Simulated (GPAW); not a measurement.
## Na on a Li site in LiC: the Na K absorption edge

What would an atomic-resolution core-loss or X-ray measurement see at and around this defect? System: Na on a Li site in LiC.

Calculated with GPAW 26.7.0; X-ray absorption from dipole matrix elements to empty bands, plane-wave PAW LDA.

## 1. The structure

The cell holds 24 atoms: 12 C, 1 Na and 11 Li. Cell: a = 6.575 Å, b = 6.575 Å, c = 7.271 Å, α = 93.7°, β = 86.3°, γ = 67.1°. It derives from LiC. Na on a Li site, neutral, in a 24-site supercell of LiC.

## 2. Relaxation

Bond lengths around the absorber set the edge shape, so the atoms are relaxed before any spectrum.

File relax.py:

```python
import numpy as np
from ase import Atoms
from ase.parallel import parprint, paropen
from gpaw import GPAW, PW, FermiDirac, Mixer, MixerDif, setup_paths
from ase.optimize import BFGS

atoms = Atoms('C12NaLi11',
    cell=[[-5.478, 2.4156, 2.7172],
     [-5.478, -2.4156, -2.7172],
     [0, -4.8312, 5.4344]],
    scaled_positions=[[0.43655, 0.56345, 0.56345],
     [0.6014206, 0.7247728, 0.063593],
     [0.7698833, 0.8967833, 0.56345],
     [0.9390972, 0.0638239, 0.0646188],
     [0.1032167, 0.2301167, 0.56345],
     [0.2688459, 0.3927409, 0.0656399],
     [0.0641794, 0.9376427, 0.9362354],
     [0.2301167, 0.1032167, 0.43655],
     [0.3967833, 0.2698833, 0.93655],
     [0.56345, 0.43655, 0.43655],
     [0.7266747, 0.6075755, 0.9351614],
     [0.8967658, 0.7667201, 0.4360249],
     [0.9668157, 0.6989512, 0.1303239],
     [0.132, 0.868, 0.632],
     [0.2986667, 0.0346667, 0.132],
     [0.4653333, 0.2013333, 0.632],
     [0.632, 0.368, 0.132],
     [0.7986667, 0.5346667, 0.632],
     [0.3654262, 0.6304283, 0.86929],
     [0.5392082, 0.7971408, 0.3678081],
     [0.7014023, 0.9636789, 0.8718385],
     [0.8642422, 0.135464, 0.3684816],
     [0.0325379, 0.2971353, 0.8658426],
     [0.1995834, 0.4658996, 0.3704145]],
    pbc=True)
atoms.calc = GPAW(legacy_gpaw=True, mode=PW(450, force_complex_dtype=True), xc='LDA', setups={},
    kpts={'size': (3, 3, 2), 'gamma': True}, occupations=FermiDirac(0.08),
    charge=0, mixer=Mixer(0.1, 5, 50), maxiter=150,
    convergence={'density': 0.0001, 'eigenstates': 1e-6}, txt='relax.txt')
steps = []
opt = BFGS(atoms, logfile='-')
opt.attach(lambda: steps.append([atoms.get_potential_energy(), float(np.linalg.norm(atoms.get_forces(), axis=1).max())]))
done = opt.run(fmax=0.06, steps=35)
out = dict(done=bool(done), steps=steps, frac=atoms.get_scaled_positions().tolist())
import json
with paropen('out.json', 'w') as f:
    json.dump(out, f)
```

Command:

```console
$ OMP_NUM_THREADS=1 mpirun -n 4 gpaw python relax.py
```

Numbers of over 12 decimals in the logs are rounded to 6 here.

The program printed:

```text
Input parameters:
  convergence: {density: 0.0001,
                eigenstates: 1e-06}
  kpts: {gamma: True,
         size: (3, 3, 2)}
  maxiter: 150
  mixer: {backend: pulay,
          beta: 0.1,
          method: separate,
          nmaxold: 5,
          weight: 50}
  mode: {ecut: 450.000000,
         force_complex_dtype: True,
         name: pw}
  occupations: {fixmagmom: False,
                name: fermi-dirac,
[...]
Forces in eV/Ang:
[...]
22 Li   -0.00003   -0.01144    0.00710
 23 Li   -0.00246   -0.00632   -0.00936
Step     Time          Energy          fmax
BFGS:    0 21:22:12     -141.933723        4.081601
BFGS:    1 21:22:29     -141.792495        4.691598
BFGS:    2 21:22:44     -142.184096        1.107655
BFGS:    3 21:22:58     -142.231073        1.016484
[...]
BFGS:   14 21:25:18     -142.454561        0.089182
BFGS:   15 21:25:26     -142.454792        0.037452
[key lines of the parts left out:]
Converged after 5 iterations.
Dipole moment: (-3.422130, 1.369968, -2.670839) |e|*Ang
Free energy:   -142.454792
Fermi level: 1.73714
```

Wall time 3.7 min (4 MPI ranks of Arm Neoverse V1, shared host); peak memory 0.3 GiB.

In 15 steps the energy fell by 521 meV (energies extrapolated to zero smearing) and the largest force to 0.037 eV/Å. Atom 12 (C; the text counts from 1, the script from 0) is among those that moved most, by 0.22 Å.

## 3. The field without a hole

The ground state comes first: it tells whether the system has a gap, which decides how the excited electron is treated.

File scf.py:

```python
import numpy as np
from ase import Atoms
from ase.parallel import parprint, paropen
from gpaw import GPAW, PW, FermiDirac, Mixer, MixerDif, setup_paths
from gpaw.test import gen
setup_paths.insert(0, '.')
gen('Na', name='nch1s', xcname='LDA', corehole=(1, 0, 0), write_xml=True)
from gpaw.mpi import world
world.barrier()

atoms = Atoms('C12NaLi11',
    cell=[[-5.478, 2.4156, 2.7172],
     [-5.478, -2.4156, -2.7172],
     [0, -4.8312, 5.4344]],
    scaled_positions=[[0.4358749, 0.5646642, 0.5644764],
     [0.5871547, 0.7302418, 0.0588907],
     [0.7593402, 0.9072958, 0.5633475],
     [0.9354428, 0.0785679, 0.0593204],
     [0.1014347, 0.2298281, 0.564537],
     [0.2954089, 0.3702671, 0.0780852],
     [0.0624883, 0.9481863, 0.928771],
     [0.2307827, 0.0976039, 0.4362302],
     [0.39607, 0.2695967, 0.9263765],
     [0.5680136, 0.4359049, 0.435833],
     [0.7175991, 0.6029907, 0.9285305],
     [0.910384, 0.7557416, 0.4618682],
     [0.9637287, 0.7018084, 0.1308997],
     [0.1343706, 0.869293, 0.629854],
     [0.2946563, 0.0363237, 0.1322289],
     [0.4624147, 0.2040147, 0.6295106],
     [0.6289252, 0.3713697, 0.132331],
     [0.7967026, 0.5314718, 0.6295109],
     [0.36913, 0.6298519, 0.8634583],
     [0.5289513, 0.7967407, 0.3723232],
     [0.6982349, 0.9678294, 0.8650407],
     [0.8694173, 0.1374751, 0.372325],
     [0.0357839, 0.296438, 0.8635788],
     [0.2107169, 0.4549815, 0.3779518]],
    pbc=True)
atoms.calc = calc = GPAW(legacy_gpaw=True, mode=PW(450, force_complex_dtype=True), xc='LDA', setups={12: 'nch1s'},
    kpts={'size': (3, 3, 3), 'gamma': True}, occupations=FermiDirac(0.05),
    charge=0, mixer=Mixer(0.1, 5, 50), maxiter=150,
    convergence={'density': 0.0001, 'eigenstates': 1e-6}, txt='scf.txt')
energy = atoms.get_potential_energy() + calc.get_reference_energy()
ef = calc.get_fermi_level()
out = dict(energy=energy, fermi=ef, forces=atoms.get_forces().tolist())
parprint(f'all-electron energy {energy:.4f} eV, Fermi level {ef:.4f} eV')
ev = np.array([[calc.get_eigenvalues(k, s) for k in range(len(calc.get_ibz_k_points()))] for s in range(calc.get_number_of_spins())])
out['homo'], out['lumo'], out['counts'] = ev[ev < ef].max(), ev[ev > ef].min(), sorted(set((ev < ef).sum((0, 2)).tolist()))
out['filled'] = (ev[:, 0] < ef).sum(1).tolist()
import json
with paropen('out.json', 'w') as f:
    json.dump(out, f)
```

Command:

```console
$ OMP_NUM_THREADS=1 mpirun -n 4 gpaw python scf.py
```

The program printed:

```text
Input parameters:
  convergence: {density: 0.0001,
                eigenstates: 1e-06}
  kpts: {gamma: True,
         size: (3, 3, 3)}
  maxiter: 150
  mixer: {backend: pulay,
          beta: 0.1,
          method: separate,
          nmaxold: 5,
          weight: 50}
  mode: {ecut: 450.000000,
         force_complex_dtype: True,
         name: pw}
  occupations: {fixmagmom: False,
                name: fermi-dirac,
                width: 0.05}
  setups: {12: nch1s}

Initialize ...

[... PAW data sets ...]

Reference energy: -18820.035750  # eV

Spin-paired calculation

[... convergence settings ...]
Symmetries present (total): 1
  [... symmetry matrices ...]

27 k-points: 3 x 3 x 3 Monkhorst-Pack grid
14 k-points in the irreducible part of the Brillouin zone
       k-points in crystal coordinates                weights
   0:     0.00000000    0.00000000    0.00000000          1/27
   1:     0.00000000    0.00000000    0.33333333          2/27
   2:     0.00000000    0.33333333   -0.33333333          2/27
   3:     0.00000000    0.33333333    0.00000000          2/27
   4:     0.00000000    0.33333333    0.33333333          2/27
   5:     0.33333333   -0.33333333   -0.33333333          2/27
   6:     0.33333333   -0.33333333    0.00000000          2/27
   7:     0.33333333   -0.33333333    0.33333333          2/27
   8:     0.33333333    0.00000000   -0.33333333          2/27
   9:     0.33333333    0.00000000    0.00000000          2/27
          ...
  13:     0.33333333    0.33333333    0.33333333          2/27

Wave functions: Plane wave expansion
  Cutoff energy: 450.000 eV
  Number of coefficients (min, max): 6215, 6257
  Pulay-stress correction: 0.000000 eV/Ang^3 (de/decut=0.000000)
  Using FFTW library
  Wavefunction extrapolation:
    Improved wavefunction reuse through dual PAW basis

Occupation numbers: Fermi-Dirac:
  width: 0.0500  # eV

Eigensolver
   Davidson(niter=2)

Densities:
  Coarse grid: 35*35*36 grid
  Fine grid: 70*70*72 grid
  Total Charge: 0.000000

Density mixing:
  Method: separate
  Backend: pulay
  Linear mixing parameter: 0.1
  old densities: 5
  Width of damping distribution: 1.1
  Damping of long wavelength oscillations: 50

[... Hamiltonian set-up ...]
Number of atoms: 24
Number of atomic orbitals: 99
Number of bands in calculation: 44
Number of valence electrons: 66
Bands to converge: occupied

... initialized

Initializing position-dependent things.

Density initialized from atomic densities
Creating initial wave functions:
  44 bands from LCAO basis set

                    Li
             C Li     CLi
          C        C        C
        LiC Na   LiC Li   LiC Li

               Li      LiC
                CLi

Atomic positions and initial magnetic moments

Positions:
   0 C     -5.480953   -3.038202    2.717644    ( 0.0000,  0.0000,  0.0000)
   1 C     -7.216698   -0.630154   -0.068761    ( 0.0000,  0.0000,  0.0000)
   2 C     -9.129832   -3.079046    2.659431    ( 0.0000,  0.0000,  0.0000)
   3 C     -5.554751    1.783278    2.650671    ( 0.0000,  0.0000,  0.0000)
   4 C     -1.814658   -3.037538    2.719049    ( 0.0000,  0.0000,  0.0000)
   5 C     -3.646573   -0.558073    0.220942    ( 0.0000,  0.0000,  0.0000)
   6 C     -5.536475   -6.626571    2.640695    ( 0.0000,  0.0000,  0.0000)
[...]
21 Li    -5.515757   -0.030697    4.012196    ( 0.0000,  0.0000,  0.0000)
  22 Li    -1.819912   -4.801758    3.984783    ( 0.0000,  0.0000,  0.0000)
  23 Li    -3.646696   -2.416006    1.390225    ( 0.0000,  0.0000,  0.0000)

Unit cell:
           periodic     x           y           z      points  spacing
  1. axis:    yes   -5.478000    2.415600    2.717200    35     0.1723
  2. axis:    yes   -5.478000   -2.415600   -2.717200    35     0.1723
  3. axis:    yes    0.000000   -4.831200    5.434400    36     0.2006

  Lengths:   6.574708   6.574708   7.271396
  Angles:   93.713198  86.286802  67.143723

Effective grid spacing dv^(1/3) = 0.1868

iter:   1  -153.664335
iter:   2  -149.675507   -1.44  -0.76
iter:   3  -143.259045   -0.41  -0.83
iter:   4  -142.987382   -1.29  -1.22
iter:   5  -142.715723   -2.20  -1.22
iter:   6  -142.551163   -1.64  -1.57
iter:   7  -142.456039   -2.67  -1.79
iter:   8  -142.462498   -3.96  -2.40
iter:   9  -142.456498c  -3.57  -2.32
iter:  10  -142.456406c  -5.30  -3.20
iter:  11  -142.456358c  -5.73  -3.32
iter:  12  -142.456372c  -5.74  -3.49
iter:  13  -142.456337c  -6.07c -3.51
iter:  14  -142.456335c  -6.72c -3.88
iter:  15  -142.456335c  -7.55c -4.00c

Converged after 15 iterations.

Dipole moment: (-3.422164, 1.370489, -2.670975) |e|*Ang

Energy contributions relative to reference atoms: (reference = -18820.035750)

Kinetic:       +137.867138
Potential:     -137.809515
External:        +0.000000
XC:            -142.395613
Entropy (-ST):   -0.000000
Local:           -0.118346
SIC:             +0.000000
--------------------------
Free energy:   -142.456335
Extrapolated:  -142.456335

Showing only first 2 kpts
 Kpt  Band  Eigenvalues  Occupancy
  0    31     -0.12459    2.00000
  0    32     -0.07563    2.00000
  0    33      3.40747    0.00000
  0    34      4.31281    0.00000

  1    31     -0.27714    2.00000
  1    32     -0.16240    2.00000
  1    33      3.91286    0.00000
  1    34      4.15625    0.00000

Fermi level: 1.41813

Gap: 3.451 eV
Transition (v -> c):
  (s=0, k=12, n=32, [0.33, 0.33, 0.00]) -> (s=0, k=0, n=33, [0.00, 0.00, 0.00])
Direct/indirect transitions are different
Direct gap: 3.483 eV
Transition at: (s=0, k=0, n=32, [0.00, 0.00, 0.00])

Forces in eV/Ang:
  0 C    -0.01252   -0.03211    0.01344
  1 C    -0.00783   -0.00420    0.00107
  2 C     0.00526    0.00762   -0.02089
  3 C     0.00544    0.02024   -0.00223
  4 C     0.00980   -0.03220    0.01133
  5 C     0.00283    0.00352    0.00792
  6 C     0.00557   -0.01609   -0.00079
[...]
21 Li    0.00863    0.01328   -0.00748
 22 Li    0.00015   -0.01144    0.00721
 23 Li   -0.00249   -0.00612   -0.00962
Scalar-relativistic atomic LDA calculation for Na (Sodium, Z=11)
Core hole in 1s state (1s occupation: 2.0)
450 radial gridpoints.
|------------------------------------------------|
|------------------------------------------------|
[... the atom generator's iteration count ...]

Energy contributions:
-------------------------
Kinetic:     +161.500230
XC:           -13.538620
Potential:   -309.611169
-------------------------
Total:       -161.649559

state      eigenvalue         ekin         rmax
-----------------------------------------------
1s^2.0 :   -37.779015    55.931653        0.093
2s^2.0 :    -2.070044     6.803056        0.609
2p^6.0 :    -1.059325     5.944816        0.540
3s^1.0 :    -0.103607     0.361914        3.239
3p^0.0 :    -0.028429     0.162927        4.946
-----------------------------------------------
(units: Bohr and Hartree)

Generating PAW setup
Kinetic energy of the core from tauc = 125.663498
Cutoffs:
rc(s)=2.270
rc(p)=2.300
rc(d)=2.340
rc(vbar)=2.330
rc(comp)=2.230
rc(nct)=2.340

Kinetic energy of the core states: 125.469417
Charge: 0.0
Core electrons: 4.0
Valence electrons: 7.0
Pseudo-core charge: 0.145027
Shape function alpha=2.011
Pseudo-electron charge 1.893155
state    eigenvalue         norm
--------------------------------
3s(1) :    -0.103607     0.998378
*s    :     0.896393
2p(6) :    -1.059325     0.124958
3p(0) :    -0.028429     0.994890
*d    :     0.000000
--------------------------------

Diagonalizing with gridspacing h=0.050

state   all-electron     PAW
-------------------------------
3s:      -0.103607    -0.103618
2p:      -1.059325    -1.059594
*d:                    0.024976
*f:                    0.060628
-------------------------------
all-electron energy -18962.4921 eV, Fermi level 1.4181 eV
```

It took 37 s on 4 MPI ranks; peak memory 0.34 GiB; 2.5 min of CPU time.

The mesh shows a gap of 3.45 eV. The excited electron is kept all the same, which keeps the cell neutral.

## 4. Reference energy of the cell

The photon energy needs a difference of total energies, so the cell and mesh of the coming hole run are first run without a hole.

Edit scf.py of step 3 so:

```diff
@@ -40,3 +40,3 @@
 atoms.calc = calc = GPAW(legacy_gpaw=True, mode=PW(450, force_complex_dtype=True), xc='LDA', setups={12: 'nch1s'},
-    kpts={'size': (3, 3, 3), 'gamma': True}, occupations=FermiDirac(0.05),
+    kpts={'size': (2, 2, 2), 'gamma': True}, occupations=FermiDirac(0.02),
     charge=0, mixer=Mixer(0.1, 5, 50), maxiter=150,
```

The program printed:

```text
Input parameters:
  convergence: {density: 0.0001,
                eigenstates: 1e-06}
  kpts: {gamma: True,
         size: (2, 2, 2)}
  maxiter: 150
  mixer: {backend: pulay,
          beta: 0.1,
          method: separate,
          nmaxold: 5,
          weight: 50}
  mode: {ecut: 450.000000,
         force_complex_dtype: True,
         name: pw}
  occupations: {fixmagmom: False,
                name: fermi-dirac,
[...]
3s(1) :    -0.103607     0.998378
*s    :     0.896393
2p(6) :    -1.059325     0.124958
3p(0) :    -0.028429     0.994890
*d    :     0.000000
--------------------------------

Diagonalizing with gridspacing h=0.050

state   all-electron     PAW
-------------------------------
3s:      -0.103607    -0.103618
2p:      -1.059325    -1.059594
*d:                    0.024976
*f:                    0.060628
-------------------------------
all-electron energy -18962.4906 eV, Fermi level 0.8613 eV
[key lines of the parts left out:]
Converged after 16 iterations.
Dipole moment: (-3.422005, 1.370135, -2.670823) |e|*Ang
Free energy:   -142.454886
Fermi level: 0.86134
```

It took 23 s on 4 MPI ranks; peak memory 0.33 GiB.

Reference energy: -18962.491 eV with the cores included.

(Part 1 of 3 ends here.)

[Banner, clock and machine lines of the logs are left out without a mark of their own.]

[Logs are printed without paths, hosts, clocks, repeated set-up lines and the standing remarks that a program may print on its own settings, such as how far it seeks lower states.]

[Hosts, paths, dates, database ids (printed as entryN), source tags and the programs' standing remarks are cut or masked in the printed files.]

[Lists of maxima count a maximum above −3 eV only where it reaches 4 % of the highest in the window and stands out from its surroundings by 2 % of it (1.5 % where it reaches 55 %); shoulders and weaker maxima are passed over, and of the rest the first, up to two pre-edge ones and the few strongest are named.]
